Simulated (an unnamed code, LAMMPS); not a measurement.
# F in place of O at several sites of amorphous 89SiO2-11P2O5 (mol %) (96 atoms): runs compared

Aim: make F in place of O at several sites of amorphous 89SiO2-11P2O5 (mol %) (96 atoms), relax each, and compare their energies.

Computed with the unnamed code: Kohn-Sham DFT, PBE, PAW (set soft_2), plane waves.

### 1. The cell as built

The cell holds 96 atoms: 25 Si, 6 P and 65 O. Cell: a = 11.262 Å, b = 11.262 Å, c = 11.262 Å, α = 90.0°, β = 90.0°, γ = 90.0°. 96 atoms (25 Si, 6 P, 65 O) placed at random at 2.24 g/cm³, melted at 5000 K for 10 ps at fixed volume with the Morse and Coulomb pair potential with partial charges (Pedone, Malavasi, Menziani, Cormack and Segre, J. Phys. Chem. B 110, 11780 (2006)). Quenched from 5000 K to 300 K at 50 K/ps and fixed volume, held 5 ps, then minimised at fixed cell.

What the set-up can't give: The quench rate of 50 K/ps far exceeds what a furnace or splat quench reaches, so expect more defects and frozen-in strain than in a real sample. The network of bonds at the start is that of the classical potential that made the cell, and needn't be the one that DFT or experiment would give. Only the Γ point is sampled, in a cell whose shortest periodic width is 11 Å.

### 2. The reference run

The reference is a single point at the end of the relaxation.

Every defect cell starts from the geometry of this run and is relaxed in the fixed cell.

Its input, with most atom lines left out:

```yaml
crystal:
  lattice:
    - [11.2619, 0.0, 0.0]
    - [0.0, 11.2619, 0.0]
    - [0.0, 0.0, 11.2619]
  atoms:
    - { symbol: Si, position: [0.92981, 0.7185, 0.69594] }
    - { symbol: Si, position: [0.40137, 0.87886, 0.10557] }
    - { symbol: Si, position: [0.17782, 0.80213, 0.23169] }
    - { symbol: Si, position: [0.42435, 0.43707, 0.47307] }
    - { symbol: Si, position: [0.82567, 0.71367, 0.94919] }
    - { symbol: Si, position: [0.9124, 0.33235, 0.88527] }
    - { symbol: Si, position: [0.92967, 0.45367, 0.63356] }
    [... atom lines 8 to 96 left out ...]
kpoints:
  mp_grid: { grid: [1, 1, 1] }
hamiltonian:
  xc: pbe
scf:
  occupations: { method: fermi_dirac, width: 0.025 }
output:
  forces: true
  stress: true
  populations: true
  dos:
    method: { smearing: { sigma: 0.08 } }
    de: 0.1
    projected: { site_lists: { O: [O], P: [P], Si: [Si] } }
  eigenvalues: true
  write_density: true
  write_potential: true
  volumetric_format: npy
```

| Property | Result |
| --- | --- |
| free energy per atom | -597.8799 eV/atom |
| r.m.s. force component | 0.00603 eV/Å |
| pressure | 0.1791 GPa |

Filled and empty levels are parted by 3.07 eV (at Γ alone); a semilocal functional tends to put such gaps too low. In a disordered cell it changes from sample to sample, and tail or defect levels can set it.

### 3. The runs

Each row is one run, on 4 threads of Arm Neoverse V2, shared host. The free energy is the program's total, comparable only between runs with the same functional, potentials and atoms.

```tsv
run	atoms	outcome	ionic steps, all passes	free energy (eV)	time	host memory (GiB)
Single point at the start	96	converged	-	-57390.802	12 s	1.7
Relaxation	96	converged	22	-57396.473	3.7 min	1.7
Single point at the relaxed geometry	96	converged	-	-57396.473	22 s	1.7
F on a site of O, site O76	96	converged	20	-57635.577	11 min	2.9
F on a site of O, site O78	96	converged	16	-57635.708	8.5 min	2.9
F on a site of O, site O95	96	converged	21	-57634.680	12 min	2.9
F on a site of O, site O47	96	converged	38	-57636.461	20 min	2.9
F on a site of O, site O90	96	converged	31	-57634.975	18 min	2.9
F on a site of O, site O73	96	cut at the time limit	20	-57634.797	16 min	2.9
```

In some runs the program notes that the exchange-correlation potential is rough where the density is thin.

The surroundings of site O47, the cheapest one, after relaxation, nearest first, numbered as they follow in the input and with coordinates relative to it.

```tsv
atom	x	y	z	distance (Å)	bonds	moment (μB)
F47	1.61	0.57	0.11	1.71	1	0.01
P26	-0.74	1.54	0.12	1.71	3	0.13
O43	0.72	-1.90	0.19	2.04	2	0.00
Si25	1.85	-0.93	-0.36	2.11	4	0.00
O94	-0.48	1.27	1.70	2.18	2	0.08
O35	-0.63	0.89	-2.09	2.35	1	0.10
O96	0.30	2.62	-0.36	2.66	2	0.04
O83	1.77	-0.86	-1.98	2.79	2	0.00
O85	-2.87	0.19	0.54	2.93	2	0.01
O71	-2.09	2.34	0.08	3.14	2	0.06
O92	-2.07	-2.22	0.93	3.18	1	0.00
```

The column of bonds counts only the pairs O-Si within 2.12 Å, O-P within 2.02 Å, Si-F within 1.98 Å; other neighbours, such as metal atoms beside each other in a compound, aren't counted, and periodic images can show an atom twice.

### 4. The sites compared

All these cells hold the same atoms, so their energies can be compared with no chemical potential.

```tsv
site	neighbours	mean distance (Å)	atoms within 6 Å	energy over the best site (eV)	before relaxation (eV)	gain on relaxing (eV)	moment (μB)
O47	SiP	1.59	64	0.00	1.10	4.57	1.0
O78	Si2	1.63	65	0.75	0.00	2.72	1.0
O76	Si2	1.65	57	0.88	0.22	2.81	1.0
O90	Si2	1.63	52	1.49	0.41	2.39	1.0
O73 *	Si2	1.63	57	1.66	0.27	2.08	-
O95	Si2	1.62	65	1.78	0.47	2.16	1.0
```

* The relaxation didn't finish, so this cell's energy would fall further, and differences against it can move either way. Neighbours are those of the relaxed host within 2.08 Å (O-Si), 2.08 Å (O-P); other pairs aren't counted.

### 5. Outcome

The cheapest site is O47 (2 neighbours, SiP); the dearest, O95 (2 neighbours, Si2), costs 1.8 eV more. Over 6 sites the energy shows no clear trend with the mean distance to neighbours. At O47 (largest move 2.2 Å) other atoms changed place, so the end state is more than the plain defect. Relaxation changes the order: the best site before relaxing was O78.

Caveats: Defects are neutral and interact with their images. The reference ran with fermi-dirac smearing of 0.025 eV, but 6 of the 6 defect cells with fermi-dirac smearing of 0.025 eV, spin polarised. In a disordered cell the relaxation can also rearrange atoms far from the site. In the spin-polarised runs the search for a state of lower energy was switched off. Only 6 of the 65 O sites were tried; unless symmetry makes the others alike to these, a cheaper one may exist. A local or semilocal functional tends to spread out the unpaired spin of such defects.

The DFT runs together took 89 min of wall time.

[Logs are printed without paths, hosts, clocks, repeated set-up lines and the standing remarks that a program may print on its own settings, such as how far it seeks lower states.]

[Hosts, paths, dates, database ids (printed as entryN), source tags and the programs' standing remarks are cut or masked in the printed files.]
